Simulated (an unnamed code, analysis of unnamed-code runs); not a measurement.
**Al2O3 (R-3c): V_O-V_O (F2 centre), q = 0**

Wanted: the geometry of V_O-V_O (F2 centre) at charge 0 in Al2O3 (R-3c), and the states that it brings. We take a cell of 80 host atoms with 2 O taken out.

Calculated with the unnamed code; plane-wave PAW DFT, LDA; relaxation and single points of a defect supercell.

### Step 1. Set-up

The cell holds 78 atoms: 32 Al and 46 O. Its edges and angles: a = 10.183 Å, b = 10.183 Å, c = 10.183 Å, α = 55.3°, β = 55.3°, γ = 55.3°. It derives from Al2O3 (space group R-3c). Nearest the centre at fractional (0.451, 0.299, 0.875): Al12 at 1.50 Å, Al10 at 1.50 Å, O38 at 2.17 Å, Al51 at 2.29 Å, Al43 at 2.29 Å, O56 at 2.34 Å, O17 at 2.34 Å, O58 at 2.56 Å.

Coordinates:

```xyz
78
Lattice="4.7292 2.7304 8.5944 -4.7292 2.7304 8.5944 0.0000 -5.4609 8.5944" Properties=species:S:1:pos:R:3 pbc="T T T"
Al    0.0000    0.0000   10.9839
Al    0.0000    0.0000    4.5382
Al    0.0000    0.0000    8.3534
Al    0.0000    0.0000    1.9076
O    -0.9181    1.3652    7.5201
O    -0.7232   -1.4777    7.5201
O     1.6414    0.1125    7.5201
O     0.9181   -1.3652    5.3715
O    -1.6414   -0.1125    5.3715
Al    0.0000   -2.7304   15.2811
Al    0.0000   -2.7304    8.8354
Al    0.0000   -2.7304   12.6506
Al    0.0000   -2.7304    6.2048
O    -0.9181   -1.3652   11.8173
O     0.7232   -1.2527    9.6687
O    -0.7232   -4.2082   11.8173
O     1.6414   -2.6179   11.8173
O     0.9181   -4.0956    9.6687
O    -1.6414   -2.8430    9.6687
Al   -2.3646    1.3652   15.2811
Al   -2.3646    1.3652    8.8354
Al   -2.3646    1.3652   12.6506
Al   -2.3646    1.3652    6.2048
O    -3.2828    2.7304   11.8173
O    -1.6414    2.8430    9.6687
O    -3.0879   -0.1125   11.8173
O    -0.7232    1.4777   11.8173
O    -1.4465    0.0000    9.6687
O    -4.0060    1.2527    9.6687
Al   -2.3646   -1.3652   19.5783
Al   -2.3646   -1.3652   13.1325
Al   -2.3646   -1.3652   16.9478
Al   -2.3646   -1.3652   10.5020
O    -3.2828    0.0000   16.1145
O    -1.6414    0.1125   13.9659
O    -3.0879   -2.8430   16.1145
O    -0.7232   -1.2527   16.1145
O    -1.4465   -2.7304   13.9659
O    -4.0060   -1.4777   13.9659
Al    2.3646    1.3652   15.2811
Al    2.3646    1.3652    8.8354
Al    2.3646    1.3652   12.6506
Al    2.3646    1.3652    6.2048
O     1.4465    2.7304   11.8173
O     3.0879    2.8430    9.6687
O     1.6414   -0.1125   11.8173
O     4.0060    1.4777   11.8173
O     3.2828    0.0000    9.6687
O     0.7232    1.2527    9.6687
Al    2.3646   -1.3652   19.5783
Al    2.3646   -1.3652   13.1325
Al    2.3646   -1.3652   16.9478
Al    2.3646   -1.3652   10.5020
O     1.4465    0.0000   16.1145
O     3.0879    0.1125   13.9659
O     1.6414   -2.8430   16.1145
O     4.0060   -1.2527   16.1145
O     3.2828   -2.7304   13.9659
Al    0.0000    2.7304   19.5783
Al    0.0000    2.7304   13.1325
Al    0.0000    2.7304   16.9478
Al    0.0000    2.7304   10.5020
O    -0.9181    4.0956   16.1145
O     0.7232    4.2082   13.9659
O    -0.7232    1.2527   16.1145
O     1.6414    2.8430   16.1145
O     0.9181    1.3652   13.9659
O    -1.6414    2.6179   13.9659
Al    0.0000    0.0000   23.8755
Al    0.0000    0.0000   17.4297
Al    0.0000    0.0000   21.2450
Al    0.0000    0.0000   14.7992
O    -0.9181    1.3652   20.4117
O     0.7232    1.4777   18.2631
O    -0.7232   -1.4777   20.4117
O     1.6414    0.1125   20.4117
O     0.9181   -1.3652   18.2631
O    -1.6414   -0.1125   18.2631
```

Screening for the image-charge correction: ε∞ = (3.26, 3.26, 3.22), ε0 = (9.13, 9.13, 11.02), computed on the host (DFPT, PBEsol, on the LDA cell), and a cell off the functional's own equilibrium shifts the ionic part.

The cell's shortest repeat is 9.5 Å.

### Step 2. Relaxation, LDA

Each atom starts 0.05 Å or so off its site in a random direction: a symmetric start keeps its symmetry, and would miss off-centre moves and Jahn–Teller distortions. Forces are taken at the zone centre alone.

File q0.relax_smeared/input.yaml:

```yaml
crystal:
  lattice:
    - [2.3646225, 1.36521545, 4.29719609]
    - [-2.3646225, 1.36521545, 4.29719609]
    - [0.0, -2.73043086, 4.2971961]
  atoms:
    - { symbol: Al, position: [0.85202445, 0.85202445, 0.85202445] }
    - { symbol: Al, position: [0.35202445, 0.35202445, 0.35202445] }
    - { symbol: Al, position: [0.64797555, 0.64797555, 0.64797555] }
    - { symbol: Al, position: [0.14797555, 0.14797555, 0.14797555] }
    - { symbol: O, position: [0.5558589, 0.9441411, 0.25] }
    - { symbol: O, position: [0.75, 0.4441411, 0.0558589] }
    - { symbol: O, position: [0.25, 0.5558589, 0.9441411] }
    - { symbol: O, position: [0.9441411, 0.25, 0.5558589] }
    - { symbol: O, position: [0.4441411, 0.0558589, 0.75] }
    - { symbol: O, position: [0.0558589, 0.75, 0.4441411] }
  supercell: [2, 2, 2]
  defects: [{ vacancy: 59 }, { vacancy: 5 }]
basis:
  ecutwfc: 420
  xc_grid: 2
hamiltonian:
  xc: lda
kpoints:
  mp_grid: { grid: [1, 1, 1] }
scf:
  occupations: { method: fermi_dirac, width: 0.01 }
  max_iter: 60
output:
  forces: true
  charged_corrections:
    epsilon: [3.26, 3.26, 3.22]
    static_epsilon: [9.13, 9.13, 11.02]
    defect_position: [0.451464, 0.298536, 0.875]
relax:
  f_tol: 0.01
  max_steps: 80
  random_displacement: { amplitude: 0.05, seed: 6576 }
checkpoint:
  write: "../q0.relax_smeared.run"
  compress: false
  write_wavefunctions: true
  write_every: 100000
```

Launch:

```console
$ dft run input.yaml --threads 4 --pin off --max-ram 14131MiB --backend cpu --events-out ev --progress --plain --runs-dir out
```

Numbers of over 12 decimals in the logs are rounded to 6 here.

The log of the run:

```text
[... repeated set-up lines and file paths are left out, and long positions are rounded to six places ...]
Engine: dft, aarch64-unknown-linux-gnu
Pseudopotentials: kind: paw
Pseudopotential: Al, paw, valence charge 3, recommended cutoff 420 eV (normal), Al.paw
Pseudopotential: O, paw, valence charge 6, recommended cutoff 420 eV (normal), O.paw
Functional definition: SPW92
  exchange = slater_x
  correlation = pw_c
Crystal: 78 atoms, lattice volume = 665.870 Å³
Basis set: ecut = 420 eV, 12965 PW (Γ), exchange–correlation on 144×144×144 points (8 copies of the dense FFT grid, shifted against one another)
Bands: 264, of which v1, the nominal top of the filled ones, is band 186 counted from 1 (185 counted from 0)
Symmetry: 1 space group operations
k-points: 1
Non-local potential: Al, projectors of the file, l = 0: 2, l = 1: 2, l = 2: 1
Non-local potential: O, projectors of the file, l = 0: 2, l = 1: 2, l = 2: 1
PAW form: soft (Blöchl's): semilocal exchange-correlation on the pseudo side does not see the compensation charge
PAW frozen core: Al, regenerated for the run's functional, and the local potential with it (the file was generated under x = pbe(κ = 0.804, μ = 0.219515), c = pbe(β = 0.066725))
PAW frozen core: O, regenerated for the run's functional, and the local potential with it (the file was generated under x = pbe(κ = 0.804, μ = 0.219515), c = pbe(β = 0.066725))
PAW one-centre angular grid: Al, 110 points (default); XC on 64 Gauss nodes
PAW one-centre angular grid: O, 110 points (default); XC on 64 Gauss nodes
Initial density: superposition of atomic densities (neutral atoms: chi_scale 0, normalization atom), corrected by the library's trained network
Initial wavefunctions: pseudopotential atomic-orbital guess
Functional: x = slater, c = lda
SCF iter   1: F=—  HF=-42077.811430 eV  |F-HF|=—  |Δ(HF+E_count)|=         —  Δρ=1.73e-2  dr2=1.81e0  ethr=1.77e-3  ⟨swp⟩=6.0  Hψ=1169  notcnv=0  defer=64
preconditioner: auto → Resta (q_TF=auto, 2.476 Å⁻¹)  ε∞=3.6  [insulator: Δε(μ)=2.959 eV  Ē_g=17.127 eV  σ=0.010 eV  W_gap=1.00  n_scr=168 (ndim 8)  ℏωp=27.8 eV  f_vac=0.000  D(μ)=0.00/eV (n_scr^D=0)  ε∞_Penn≈3.6]
SCF iter   2: F=—  HF=-42077.264052 eV  |F-HF|=—  |Δ(HF+E_count)|=   5.47e-1  Δρ=4.23e-3  dr2=7.26e-2  ethr=4.87e-4  ⟨swp⟩=2.0  Hψ=424  notcnv=0  defer=74
SCF iter   3: F=—  HF=-42077.245241 eV  |F-HF|=—  |Δ(HF+E_count)|=   1.88e-2  Δρ=2.05e-3  dr2=2.06e-2  ethr=1.95e-5  ⟨swp⟩=4.0  Hψ=349  notcnv=0  defer=74
SCF iter   4: F=—  HF=-42077.237771 eV  |F-HF|=—  |Δ(HF+E_count)|=   7.47e-3  Δρ=4.57e-4  dr2=1.10e-3  ethr=5.53e-6  ⟨swp⟩=3.0  Hψ=296  notcnv=0  defer=74
SCF iter   5: F=—  HF=-42077.238107 eV  |F-HF|=—  |Δ(HF+E_count)|=   3.36e-4  Δρ=1.43e-4  dr2=1.07e-4  ethr=2.95e-7  ⟨swp⟩=2.0  Hψ=439  notcnv=0  defer=74
SCF iter   6: F=—  HF=-42077.238079 eV  |F-HF|=—  |Δ(HF+E_count)|=   2.71e-5  Δρ=3.53e-5  dr2=6.72e-6  ethr=2.88e-8  ⟨swp⟩=2.0  Hψ=305  notcnv=0  defer=74
SCF iter   7: F=-42077.238077 eV  HF=-42077.238078 eV  |F-HF|=1.07e-6  |Δ(HF+E_count)|=   1.23e-6  Δρ=1.61e-5  dr2=1.31e-6  ethr=6.72e-10  ⟨swp⟩=4.0  Hψ=755  notcnv=0
SCF 1 converged in 7 iterations: F = -42077.238077 eV  dr2 = 1.31e-6
  greatest PAW one-centre occupation: 0.858 electrons in one spin orbital (limit 2), on the O atom at site 55 (counted from 0), in its partial waves of l = 0
relax step   1: F+E_penalty+E_count = -42077.23807715 eV  Δ(F+E_penalty+E_count) = +0.000e0 eV  max|allowed force component| = 1.750e0 eV/Å  Δτ_max = 0.0000 Å  (7 SCF iters, dr2 threshold 2.50e-6 eV, accepted)
[... the SCF cycles and remarks between the steps are left out from here to the last step ...]
relax step   2: F+E_penalty+E_count = -42078.33575133 eV  Δ(F+E_penalty+E_count) = -1.098e0 eV  max|allowed force component| = 9.246e-1 eV/Å  Δτ_max = 0.0428 Å  (5 SCF iters, dr2 threshold 1.00e-4 eV, accepted)
relax step   3: F+E_penalty+E_count = -42079.10012937 eV  Δ(F+E_penalty+E_count) = -7.644e-1 eV  max|allowed force component| = 2.145e-1 eV/Å  Δτ_max = 0.0720 Å  (6 SCF iters, dr2 threshold 5.34e-5 eV, accepted)
relax step   4: F+E_penalty+E_count = -42079.10913698 eV  Δ(F+E_penalty+E_count) = -9.008e-3 eV  max|allowed force component| = 4.902e-2 eV/Å  Δτ_max = 0.0198 Å  (5 SCF iters, dr2 threshold 2.87e-6 eV, accepted)
relax step   5: F+E_penalty+E_count = -42079.10962224 eV  Δ(F+E_penalty+E_count) = -4.853e-4 eV  max|allowed force component| = 2.718e-2 eV/Å  Δτ_max = 0.0075 Å  (5 SCF iters, dr2 threshold 1.50e-7 eV, accepted)
SCF iter   1: F=—  HF=-42079.109240 eV  |F-HF|=—  |Δ(HF+E_count)|=         —  Δρ=1.06e-4  dr2=1.01e-4  ethr=2.93e-7  ⟨swp⟩=4.0  Hψ=619  notcnv=0  defer=74
SCF iter   2: F=—  HF=-42079.109195 eV  |F-HF|=—  |Δ(HF+E_count)|=   4.50e-5  Δρ=5.37e-5  dr2=2.31e-5  ethr=2.70e-8  ⟨swp⟩=2.0  Hψ=306  notcnv=0  defer=74
SCF iter   3: F=—  HF=-42079.109820 eV  |F-HF|=—  |Δ(HF+E_count)|=   6.25e-4  Δρ=2.20e-5  dr2=2.64e-6  ethr=6.20e-9  ⟨swp⟩=2.0  Hψ=330  notcnv=0  defer=74
SCF iter   4: F=—  HF=-42079.109820 eV  |F-HF|=—  |Δ(HF+E_count)|=   7.09e-7  Δρ=5.62e-6  dr2=1.83e-7  ethr=7.09e-10  ⟨swp⟩=2.0  Hψ=367  notcnv=0  defer=74
SCF iter   5: F=-42079.109820 eV  HF=-42079.109820 eV  |F-HF|=8.40e-9  |Δ(HF+E_count)|=   5.35e-8  Δρ=1.44e-6  dr2=1.13e-8  ethr=2.69e-11  ⟨swp⟩=4.0  Hψ=667  notcnv=0
SCF 6 converged in 5 iterations: F = -42079.109820 eV  dr2 = 1.13e-8
relax step   6: F+E_penalty+E_count = -42079.10981952 eV  Δ(F+E_penalty+E_count) = -1.973e-4 eV  max|allowed force component| = 4.702e-3 eV/Å  Δτ_max = 0.0030 Å  (5 SCF iters, accepted)
NSCF: frozen V_eff on 1 k-points
the band table was solved once a step of the walk had ended and its energy, with any forces and stress, was formed, with the checks that follow a solve (1273 applications of the Hamiltonian). They found nothing against the state; [...]
SCF converged after 5 iterations
Free energy (F): -42079.109820 eV
Harris-Foulkes:  -42079.109820 eV  (|F-HF|=8.40e-9)
Internal energy: -42079.109820 eV  (E = F + TS)
E sigma→0 (E₀):  -42079.109820 eV
Fermi energy:    11.916460 eV
--- Per-component energies (eV) ---
  E_band       = 425.603054
  E_kinetic    = 9075.735062
  E_local      = -15852.632698  (includes V_loc(G=0)·N_el)
  E_nonlocal   = 2614.562601
  E_hartree    = 5901.509048
  E_xc         = -4689.435778
  E_vxc        = -5351.646233  (∫ρ·V_xc dr)
  E_paw        = -20991.580032  (= ΣΔE_a)
  E_vpaw       = -1863.555965  (= ΣTr[D̂ρ^β])
  E_aug_tail   = 0.118971  (compensation charges beyond the density's cutoff)
  E_ewald      = -18143.628313
  E_core_change = 6.241317  (= ΣΔE_core)
  E_smearing   = -0.000000  (= −TS)
  E_closure    = 0.000000  (closes the sum)
  Σ components = -42079.109820   (vs F -42079.109820, Δ=0.00e0)
--- Forces (eV/Å), atoms counted from 1 ---
  atom   1  Al    -0.00036984     0.00160528    -0.00057368
  atom   2  Al     0.00152608     0.00007347     0.00111145
  [... 7 atoms left out ...]
  atom  10  Al    -0.00063908     0.00074021    -0.00073354
  [... 1 atom left out ...]
  atom  12  Al    -0.00075526    -0.00066430     0.00081009
  [... 4 atoms left out ...]
  atom  17  O      0.00087266    -0.00012366    -0.00102972
  [... 20 atoms left out ...]
  atom  38  O     -0.00470225    -0.00021844    -0.00003824
  [... 4 atoms left out ...]
  atom  43  Al    -0.00009770    -0.00090183    -0.00062436
  [... 7 atoms left out ...]
  atom  51  Al     0.00024110     0.00097755     0.00053766
  [... 4 atoms left out ...]
  atom  56  O      0.00098852     0.00000029     0.00103407
  [... 1 atom left out ...]
  atom  58  O     -0.00090549    -0.00011725    -0.00002906
  [... 13 atoms left out ...]
  atom  72  Al     0.00201506    -0.00039537    -0.00164660
  [... 6 atoms left out ...]
  max |Σ_I F_I| component: 9.97e-6 eV/Å
--- Band table (eV) ---
  k-point 0: bands = ["-11.6653", "-10.6672", "-10.6342", "-10.5235", [... 256 left out ...] "20.2842", "20.3619", "20.3781", "20.3860"]
--- Relaxed structure (6 steps of the walk, 6 accepted, 0 SCFs on fresh bases) ---
  F+E_penalty+E_count = -42079.10981952 eV   max|allowed force component| = 4.702e-3 eV/Å
  atoms:
    - { symbol: Al, position: [0.426343, 0.426790, 0.425679] }
    - { symbol: Al, position: [0.183263, 0.176981, 0.172543] }
    [... 7 atoms left out ...]
    - { symbol: Al, position: [0.426047, 0.426983, 0.924806] }
    [... 1 atom left out ...]
    - { symbol: Al, position: [0.323929, 0.324866, 0.824832] }
    [... 4 atoms left out ...]
    - { symbol: O, position: [0.471071, 0.126957, 0.778516] }
    [... 20 atoms left out ...]
    - { symbol: O, position: [0.223413, 0.527503, 0.874818] }
    [... 4 atoms left out ...]
    - { symbol: Al, position: [0.563472, 0.081573, 0.071710] }
    [... 7 atoms left out ...]
    - { symbol: Al, position: [0.669335, 0.187449, 0.677931] }
    [... 4 atoms left out ...]
    - { symbol: O, position: [0.623954, 0.279843, 0.971123] }
    [... 1 atom left out ...]
    - { symbol: O, position: [0.719916, 0.030998, 0.874819] }
    [... 13 atoms left out ...]
    - { symbol: Al, position: [0.573933, 0.567664, 0.577090] }
    [... 6 atoms left out ...]
```

Elapsed: 24 s, on 4 threads of Arm Neoverse V1, shared host; peak memory 0.84 GiB.

Relaxation path:

| step | energy less that of the first step (eV) | largest force component (eV/Å) |
| --- | --- | --- |
| 1 | 0.0000 | 1.7503 |
| 2 | -1.0977 | 0.9246 |
| 3 | -1.8621 | 0.2145 |
| 4 | -1.8711 | 0.0490 |
| 5 | -1.8715 | 0.0272 |
| 6 | -1.8717 | 0.0047 |

The atoms that moved most (Å, from the sites as typed, ahead of the random displacement, the mean shift of all atoms taken out):

| atom | dx | dy | dz | length |
| --- | --- | --- | --- | --- |
| Al51 | -0.081 | -0.001 | 0.051 | 0.096 |
| Al43 | -0.081 | 0.001 | -0.051 | 0.095 |
| Al2 | 0.035 | 0.038 | 0.035 | 0.062 |
| Al72 | 0.035 | -0.038 | -0.034 | 0.062 |
| Al69 | -0.016 | -0.014 | 0.002 | 0.021 |
| Al71 | -0.016 | 0.014 | -0.002 | 0.021 |
| O58 | -0.020 | 0.000 | 0.000 | 0.020 |
| O14 | 0.012 | 0.001 | 0.014 | 0.018 |

The largest force component ends at 0.0047 eV/Å, within the tolerance of 0.01 eV/Å. The energy fell by 1.87 eV, counted from the randomly displaced start.

Neighbours of the ideal centre at the end:

| atom | distance (Å) |
| --- | --- |
| Al12 | 1.491 |
| Al10 | 1.502 |
| O38 | 2.161 |
| Al51 | 2.212 |
| Al43 | 2.212 |
| O17 | 2.322 |
| O56 | 2.333 |
| O58 | 2.535 |

(Part 1 of 2 ends here.)

[Logs are printed without paths, hosts, clocks, repeated set-up lines and the standing remarks that a program may print on its own settings, such as how far it seeks lower states.]

[Hosts, paths, dates, database ids (printed as entryN), source tags and the programs' standing remarks are cut or masked in the printed files.]

[A defect's name tells the site on which it was built; relaxed atoms can leave that site.]

[For some hosts the program warned that the k-mesh of the response run may be too coarse for force constants and the static dielectric constant; such warnings are not shown here.]
